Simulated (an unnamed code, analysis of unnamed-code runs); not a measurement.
**Charge state +1 of V_F in ScOF (P2_1/c)**

How does the lattice of ScOF (P2_1/c) respond to V_F at charge +1, and which states lie at the filling edge? The model is a cell of 144 host atoms with 1 F taken out.

Program: the unnamed code. Level of theory: plane-wave PAW DFT, PBEsol; relaxation and single points of a defect supercell at fixed charge in a uniform background. Results are calculated unless marked as measured.

## 1. Set-up

The cell holds 143 atoms: 48 Sc, 48 O and 47 F. Cell: a = 11.511 Å, b = 14.536 Å, c = 10.427 Å, α = 82.9°, β = 98.9°, γ = 108.7°. It derives from ScOF (space group P2_1/c). Nearest the centre at fractional (0.423, 0.452, 0.330): Sc8 at 2.12 Å, Sc10 at 2.19 Å, Sc73 at 2.26 Å, O87 at 2.54 Å, F103 at 2.56 Å, F34 at 2.72 Å, F70 at 2.72 Å, F27 at 2.76 Å. The cell carries charge +1.

Screening for the image-charge correction: ε∞ = principal values (3.32, 3.97, 4.06), ε0 = principal values (9.11, 14.46, 15.47), from a response run on this crystal (DFPT, PBEsol) at that run's own cell.

The cell's shortest repeat is 10.4 Å.

## 2. Relaxation, PBEsol

Each atom starts 0.08 Å or so off its site in a random direction. Forces are taken at the zone centre alone. The cell holds 1 electron fewer than the neutral one, with a uniform background that keeps it neutral on the whole.

qp1.relax_smeared/input.yaml reads:

```yaml
crystal:
  lattice:
    - [10.30752579, 5.12448978, -0.01116174]
    - [-5.15376289, 5.12448978, 0.00558087]
    - [-0.8992495, 0.0, 5.13529377]
  atoms:
    - { symbol: Sc, position: [0.0545831, 0.41743748, 0.28803466] }
    - { symbol: Sc, position: [0.38791643, 0.08410415, 0.28803466] }
    - { symbol: Sc, position: [0.72124977, 0.75077082, 0.28803466] }
    - { symbol: Sc, position: [0.09343062, 0.87858996, 0.21196534] }
    - { symbol: Sc, position: [0.42676395, 0.54525663, 0.21196534] }
    - { symbol: Sc, position: [0.76009729, 0.2119233, 0.21196534] }
    - { symbol: Sc, position: [0.27875023, 0.24922918, 0.71196534] }
    - { symbol: Sc, position: [0.61208357, 0.91589585, 0.71196534] }
    - { symbol: Sc, position: [0.9454169, 0.58256252, 0.71196534] }
    - { symbol: Sc, position: [0.23990271, 0.7880767, 0.78803466] }
    - { symbol: Sc, position: [0.57323605, 0.45474337, 0.78803466] }
    - { symbol: Sc, position: [0.90656938, 0.12141004, 0.78803466] }
    - { symbol: O, position: [0.09663584, 0.6495708, 0.01194354] }
    - { symbol: O, position: [0.42996917, 0.31623747, 0.01194354] }
    - { symbol: O, position: [0.76330251, 0.98290413, 0.01194354] }
    - { symbol: O, position: [0.23416859, 0.01203805, 0.48805646] }
    - { symbol: O, position: [0.56750192, 0.67870472, 0.48805646] }
    - { symbol: O, position: [0.90083525, 0.34537139, 0.48805646] }
    - { symbol: O, position: [0.23669749, 0.01709587, 0.98805646] }
    - { symbol: O, position: [0.57003083, 0.68376253, 0.98805646] }
    - { symbol: O, position: [0.90336416, 0.3504292, 0.98805646] }
    - { symbol: O, position: [0.09916475, 0.65462861, 0.51194354] }
    - { symbol: O, position: [0.43249808, 0.32129528, 0.51194354] }
    - { symbol: O, position: [0.76583141, 0.98796195, 0.51194354] }
    - { symbol: F, position: [0.08999851, 0.23726366, 0.65905992] }
    - { symbol: F, position: [0.42333184, 0.90393033, 0.65905992] }
    - { symbol: F, position: [0.75666518, 0.570597, 0.65905992] }
    - { symbol: F, position: [0.29484294, 0.53241923, 0.84094008] }
    - { symbol: F, position: [0.62817627, 0.1990859, 0.84094008] }
    - { symbol: F, position: [0.9615096, 0.86575257, 0.84094008] }
    - { symbol: F, position: [0.24333482, 0.429403, 0.34094008] }
    - { symbol: F, position: [0.57666816, 0.09606967, 0.34094008] }
    - { symbol: F, position: [0.91000149, 0.76273634, 0.34094008] }
    - { symbol: F, position: [0.0384904, 0.13424743, 0.15905992] }
    - { symbol: F, position: [0.37182373, 0.8009141, 0.15905992] }
    - { symbol: F, position: [0.70515706, 0.46758077, 0.15905992] }
  supercell: [1, 2, 2]
  defects: [{ vacancy: 25 }]
total_charge: 1
basis:
  ecutwfc: 420
  xc_grid: 2
hamiltonian:
  xc: pbesol
kpoints:
  mp_grid: { grid: [1, 1, 1] }
scf:
  occupations: { method: fermi_dirac, width: 0.01 }
  max_iter: 60
output:
  forces: true
  charged_corrections:
    epsilon: [[3.33, 0.0, -0.09], [0.0, 4.06, 0.0], [-0.09, 0.0, 3.96]]
    static_epsilon: [[9.23, 0.0, -0.78], [0.0, 15.47, 0.0], [-0.78, 0.0, 14.34]]
relax:
  f_tol: 0.01
  max_steps: 80
  random_displacement: { amplitude: 0.08, seed: 7 }
checkpoint:
  write: "../qp1.relax_smeared.run"
  compress: false
  write_wavefunctions: true
  write_every: 100000
```

Run with:

```bash
dft run input.yaml --threads 4 --pin off --max-ram 15073MiB --backend cpu --events-out ev --progress --plain --runs-dir out
```

Numbers of over 12 decimals in the logs are rounded to 6 here.

The log of the run:

```text
[... repeated set-up lines and file paths are left out, and long positions are rounded to six places ...]
Engine: dft, aarch64-unknown-linux-gnu
Pseudopotentials: kind: paw
Pseudopotential: Sc, paw, valence charge 11, recommended cutoff 420 eV (normal), Sc.paw
Pseudopotential: O, paw, valence charge 6, recommended cutoff 420 eV (normal), O.paw
Pseudopotential: F, paw, valence charge 7, recommended cutoff 420 eV (normal), F.paw
Functional definition: PBEsol
  exchange = pbesol_x
  correlation = pbesol_c
Crystal: 143 atoms, lattice volume = 1627.194 Å³
Basis set: ecut = 420 eV, 31801 PW (Γ), exchange–correlation on 160×200×144 points (8 copies of the dense FFT grid, shifted against one another)
Bands: 715, of which v1, the nominal top of the filled ones, is band 572 counted from 1 (571 counted from 0)
Symmetry: 1 space group operations
k-points: 1
Non-local potential: Sc, projectors of the file, l = 0: 3, l = 1: 2, l = 2: 3, l = 3: 1
Non-local potential: O, projectors of the file, l = 0: 2, l = 1: 2, l = 2: 1
Non-local potential: F, projectors of the file, l = 0: 2, l = 1: 2, l = 2: 1
PAW form: soft (Blöchl's): semilocal exchange-correlation on the pseudo side does not see the compensation charge
PAW frozen core: Sc, regenerated for the run's functional, and the local potential with it (the file was generated under x = pbe(κ = 0.804, μ = 0.219515), c = pbe(β = 0.066725))
PAW frozen core: O, regenerated for the run's functional, and the local potential with it (the file was generated under x = pbe(κ = 0.804, μ = 0.219515), c = pbe(β = 0.066725))
PAW frozen core: F, regenerated for the run's functional, and the local potential with it (the file was generated under x = pbe(κ = 0.804, μ = 0.219515), c = pbe(β = 0.066725))
PAW one-centre angular grid: Sc, 590 points (default); XC on 64 Gauss nodes
PAW one-centre angular grid: O, 110 points (default); XC on 64 Gauss nodes
PAW one-centre angular grid: F, 110 points (default); XC on 64 Gauss nodes
Initial density: superposition of atomic densities (neutral atoms scaled as one to the charged cell's electrons: chi_scale 0, normalization atom), corrected by the library's trained network
Initial wavefunctions: pseudopotential atomic-orbital guess
Functional: x = pbesol(κ = 0.804, μ = 0.123457), c = pbesol(β = 0.046)
SCF iter   1: F=—  HF=-166181.662536 eV  |F-HF|=—  |Δ(HF+E_count)|=         —  Δρ=1.52e-2  dr2=3.32e0  ethr=1.77e-3  ⟨swp⟩=5.0  Hψ=2546  notcnv=0  defer=68
preconditioner: auto → Resta (q_TF=auto, 2.573 Å⁻¹)  ε∞=3.9  [insulator: Δε(μ)=2.258 eV  Ē_g=17.455 eV  σ=0.010 eV  W_gap=1.00  n_scr=466 (ndim 8)  ℏωp=29.8 eV  f_vac=0.065  D(μ)=0.00/eV (n_scr^D=0)  ε∞_Penn≈3.9]
SCF iter   2: F=—  HF=-166180.949175 eV  |F-HF|=—  |Δ(HF+E_count)|=   7.13e-1  Δρ=4.96e-3  dr2=3.93e-1  ethr=2.90e-4  ⟨swp⟩=2.0  Hψ=1161  notcnv=0  defer=138
SCF iter   3: F=—  HF=-166180.885841 eV  |F-HF|=—  |Δ(HF+E_count)|=   6.33e-2  Δρ=1.75e-3  dr2=9.66e-2  ethr=3.43e-5  ⟨swp⟩=5.0  Hψ=920  notcnv=0  defer=138
SCF iter   4: F=—  HF=-166180.880923 eV  |F-HF|=—  |Δ(HF+E_count)|=   4.92e-3  Δρ=1.07e-3  dr2=2.26e-2  ethr=8.45e-6  ⟨swp⟩=6.0  Hψ=1159  notcnv=0  defer=138
SCF iter   5: F=—  HF=-166180.880965 eV  |F-HF|=—  |Δ(HF+E_count)|=   4.21e-5  Δρ=3.38e-4  dr2=2.99e-3  ethr=1.97e-6  ⟨swp⟩=4.0  Hψ=1357  notcnv=0  defer=136
SCF iter   6: F=—  HF=-166180.882515 eV  |F-HF|=—  |Δ(HF+E_count)|=   1.55e-3  Δρ=1.57e-4  dr2=4.58e-4  ethr=2.61e-7  ⟨swp⟩=3.0  Hψ=1159  notcnv=0  defer=136
SCF iter   7: F=—  HF=-166180.882264 eV  |F-HF|=—  |Δ(HF+E_count)|=   2.52e-4  Δρ=9.37e-5  dr2=1.35e-4  ethr=4.00e-8  ⟨swp⟩=2.0  Hψ=1148  notcnv=0  defer=136
SCF iter   8: F=—  HF=-166180.882314 eV  |F-HF|=—  |Δ(HF+E_count)|=   5.07e-5  Δρ=2.65e-5  dr2=1.20e-5  ethr=1.18e-8  ⟨swp⟩=2.0  Hψ=1103  notcnv=0  defer=136
SCF iter   9: F=-166180.882326 eV  HF=-166180.882325 eV  |F-HF|=6.45e-7  |Δ(HF+E_count)|=   1.10e-5  Δρ=9.02e-6  dr2=1.34e-6  ethr=2.19e-10  ⟨swp⟩=4.0  Hψ=2130  notcnv=0
SCF 1 converged in 9 iterations: F = -166180.882326 eV  dr2 = 1.34e-6
  greatest PAW one-centre occupation: 0.998 electrons in one spin orbital (limit 2), on the Sc atom at site 71 (counted from 0), in its partial waves of l = 0
relax step   1: F+E_penalty+E_count = -166180.88232588 eV  Δ(F+E_penalty+E_count) = +0.000e0 eV  max|allowed force component| = 3.211e0 eV/Å  Δτ_max = 0.0000 Å  (9 SCF iters, dr2 threshold 2.50e-6 eV, accepted)
[... the SCF cycles and remarks between the steps are left out from here to the last step ...]
relax step   2: F+E_penalty+E_count = -166186.43132283 eV  Δ(F+E_penalty+E_count) = -5.549e0 eV  max|allowed force component| = 9.490e-1 eV/Å  Δτ_max = 0.1924 Å  (8 SCF iters, dr2 threshold 1.00e-4 eV, accepted)
relax step   3: F+E_penalty+E_count = -166187.88025821 eV  Δ(F+E_penalty+E_count) = -1.449e0 eV  max|allowed force component| = 9.308e-2 eV/Å  Δτ_max = 0.1298 Å  (7 SCF iters, dr2 threshold 5.63e-5 eV, accepted)
relax step   4: F+E_penalty+E_count = -166187.89476444 eV  Δ(F+E_penalty+E_count) = -1.451e-2 eV  max|allowed force component| = 2.482e-2 eV/Å  Δτ_max = 0.0372 Å  (7 SCF iters, dr2 threshold 5.42e-7 eV, accepted)
SCF iter   1: F=—  HF=-166187.894715 eV  |F-HF|=—  |Δ(HF+E_count)|=         —  Δρ=2.73e-4  dr2=6.78e-4  ethr=5.40e-7  ⟨swp⟩=4.0  Hψ=1553  notcnv=0  defer=133
SCF iter   2: F=—  HF=-166187.894540 eV  |F-HF|=—  |Δ(HF+E_count)|=   1.74e-4  Δρ=1.28e-4  dr2=1.39e-4  ethr=5.93e-8  ⟨swp⟩=2.0  Hψ=1076  notcnv=0  defer=133
SCF iter   3: F=—  HF=-166187.894498 eV  |F-HF|=—  |Δ(HF+E_count)|=   4.24e-5  Δρ=3.58e-5  dr2=1.52e-5  ethr=1.22e-8  ⟨swp⟩=2.0  Hψ=962  notcnv=0  defer=133
SCF iter   4: F=—  HF=-166187.895298 eV  |F-HF|=—  |Δ(HF+E_count)|=   8.00e-4  Δρ=1.32e-5  dr2=2.00e-6  ethr=1.33e-9  ⟨swp⟩=2.0  Hψ=915  notcnv=0  defer=133
SCF iter   5: F=—  HF=-166187.895298 eV  |F-HF|=—  |Δ(HF+E_count)|=   7.48e-9  Δρ=3.36e-6  dr2=1.99e-7  ethr=1.75e-10  ⟨swp⟩=2.0  Hψ=914  notcnv=0  defer=133
SCF iter   6: F=-166187.895298 eV  HF=-166187.895298 eV  |F-HF|=1.08e-8  |Δ(HF+E_count)|=   5.08e-8  Δρ=1.82e-6  dr2=4.21e-8  ethr=8.74e-12  ⟨swp⟩=4.0  Hψ=2039  notcnv=0
SCF 5 converged in 6 iterations: F = -166187.895298 eV  dr2 = 4.21e-8
relax step   5: F+E_penalty+E_count = -166187.89529813 eV  Δ(F+E_penalty+E_count) = -5.337e-4 eV  max|allowed force component| = 5.151e-3 eV/Å  Δτ_max = 0.0078 Å  (6 SCF iters, accepted)
NSCF: frozen V_eff on 1 k-points
the band table was solved once a step of the walk had ended and its energy, with any forces and stress, was formed, with the checks that follow a solve (2579 applications of the Hamiltonian). They found nothing against the state; [...]
SCF converged after 6 iterations
Free energy (F): -166187.895298 eV
Harris-Foulkes:  -166187.895298 eV  (|F-HF|=1.08e-8)
Internal energy: -166187.895298 eV  (E = F + TS)
E sigma→0 (E₀):  -166187.895298 eV
Fermi energy:    9.618873 eV
--- Per-component energies (eV) ---
  E_band       = -8504.750802
  E_kinetic    = 30786.717063
  E_local      = -78687.629552  (includes V_loc(G=0)·N_el)
  E_nonlocal   = 9583.859144
  E_hartree    = 27826.522451
  E_xc         = -12267.169641
  E_vxc        = -15577.711562  (∫ρ·V_xc dr)
  E_paw        = -61086.592933  (= ΣΔE_a)
  E_vpaw       = -10263.249735  (= ΣTr[D̂ρ^β])
  E_aug_tail   = 0.215570  (compensation charges beyond the density's cutoff)
  E_ewald      = -82353.699226
  E_core_change = 9.881825  (= ΣΔE_core)
  E_smearing   = -0.000000  (= −TS)
  E_closure    = 0.000000  (closes the sum)
  E_deformation_potential = 17.763240  (in the stress; not in F)
  Σ components = -166187.895298   (vs F -166187.895298, Δ=0.00e0)
--- Forces (eV/Å), atoms counted from 1 ---
  atom   1  Sc    -0.00009482     0.00387821     0.00096042
  atom   2  Sc    -0.00134831     0.00234818    -0.00045681
  [... 5 atoms left out ...]
  atom   8  Sc    -0.00094467    -0.00261814     0.00083869
  [... 1 atom left out ...]
  atom  10  Sc     0.00202091    -0.00016711     0.00040479
  [... 9 atoms left out ...]
  atom  20  O      0.00135603     0.00086877    -0.00003382
  [... 6 atoms left out ...]
  atom  27  F     -0.00005721     0.00068638    -0.00178805
  [... 6 atoms left out ...]
  atom  34  F      0.00000445     0.00053521    -0.00035337
  [... 35 atoms left out ...]
  atom  70  F     -0.00068697     0.00003009    -0.00058892
  [... 2 atoms left out ...]
  atom  73  Sc     0.00050952    -0.00309579     0.00181490
  [... 13 atoms left out ...]
  atom  87  O      0.00094526     0.00140056    -0.00116437
  [... 12 atoms left out ...]
  atom 100  F     -0.00167734     0.00219388     0.00039894
  [... 2 atoms left out ...]
  atom 103  F     -0.00119819     0.00057766    -0.00130400
  [... 40 atoms left out ...]
  max |Σ_I F_I| component: 3.07e-5 eV/Å
--- Charged-cell corrections in eV (Makov–Payne, q = +1.000 e, ε = [[9.230, 0.000, -0.780], [0.000, 15.470, 0.000], [-0.780, 0.000, 14.340]]) ---
  F (periodic)     = -166187.895298  (uncorrected; the corrections below are reported, never added to it)
  E_corr1          = +0.134120  (monopole, q²α_M/2ε̄L, of the cell on which ε is isotropic)
  F Makov-Payne    = -166187.761178  (F + E_corr1; no measured alignment; for a localised charge, not one spread in a band: unchecked)
  no potential alignment in this run, which stands beside a crystal: run the host's input off dft write-host-input, and read the two finished runs by dft place-levels (neither reads a slab, a wire or a sheet, whose cell leaves a vacuum)
--- Band table (eV) ---
  k-point 0: bands = ["-39.6784", "-39.6163", "-39.6068", "-39.5599", [... 707 left out ...] "13.9963", "14.0087", "14.0293", "14.0473"]
--- Relaxed structure (5 steps of the walk, 5 accepted, 0 SCFs on fresh bases) ---
  F+E_penalty+E_count = -166187.89529813 eV   max|allowed force component| = 5.151e-3 eV/Å
  atoms:
    - { symbol: Sc, position: [0.053363, 0.207984, 0.145889] }
    - { symbol: Sc, position: [0.387950, 0.042458, 0.143681] }
    [... 5 atoms left out ...]
    - { symbol: Sc, position: [0.627055, 0.459092, 0.359194] }
    [... 1 atom left out ...]
    - { symbol: Sc, position: [0.228971, 0.388123, 0.402325] }
    [... 9 atoms left out ...]
    - { symbol: O, position: [0.572070, 0.343975, 0.493705] }
    [... 6 atoms left out ...]
    - { symbol: F, position: [0.302792, 0.274126, 0.411765] }
    [... 6 atoms left out ...]
    - { symbol: F, position: [0.372529, 0.402230, 0.085337] }
    [... 35 atoms left out ...]
    - { symbol: F, position: [0.382810, 0.408703, 0.561527] }
    [... 2 atoms left out ...]
    - { symbol: Sc, position: [0.390302, 0.547261, 0.132169] }
    [... 13 atoms left out ...]
    - { symbol: O, position: [0.253271, 0.497855, 0.251067] }
    [... 12 atoms left out ...]
    - { symbol: F, position: [0.617848, 0.590023, 0.425230] }
    [... 2 atoms left out ...]
    - { symbol: F, position: [0.568841, 0.540088, 0.186741] }
    [... 40 atoms left out ...]
```

The job ended after 3.4 min (4 threads of Arm Neoverse V1, shared host; peak memory 3.6 GiB).

The steps of the relaxation:

```tsv
step	energy less that of the first step (eV)	largest force component (eV/Å)
1	0.0000	3.2106
2	-5.5490	0.9490
3	-6.9979	0.0931
4	-7.0124	0.0248
5	-7.0130	0.0052
```

The atoms that moved most (Å, from the sites as typed, ahead of the random displacement, the mean shift of all atoms taken out):

```tsv
atom	dx	dy	dz	length
O87	0.267	0.013	0.070	0.276
F70	0.059	0.140	-0.187	0.241
F103	-0.029	-0.123	0.165	0.208
Sc8	0.135	0.087	0.031	0.164
F100	-0.018	-0.152	0.047	0.160
Sc10	-0.068	-0.118	0.083	0.160
F27	0.015	0.121	-0.092	0.152
Sc73	-0.009	0.064	-0.124	0.140
```

The largest force component ends at 0.0052 eV/Å, within the tolerance of 0.01 eV/Å. The energy fell by 7.01 eV, counted from the randomly displaced start.

The atoms nearest to the centre after the run:

```tsv
atom	distance (Å)
O87	2.270
Sc8	2.287
Sc10	2.338
F103	2.365
Sc73	2.386
F70	2.501
F27	2.620
F100	2.636
F34	2.658
```

(Part 1 of 2 ends here.)

[Logs are printed without paths, hosts, clocks, repeated set-up lines and the standing remarks that a program may print on its own settings, such as how far it seeks lower states.]

[Hosts, paths, dates, database ids (printed as entryN), source tags and the programs' standing remarks are cut or masked in the printed files.]

[A defect's name tells the site on which it was built; relaxed atoms can leave that site.]

[For some hosts the program warned that the k-mesh of the response run may be too coarse for force constants and the static dielectric constant; such warnings are not shown here.]
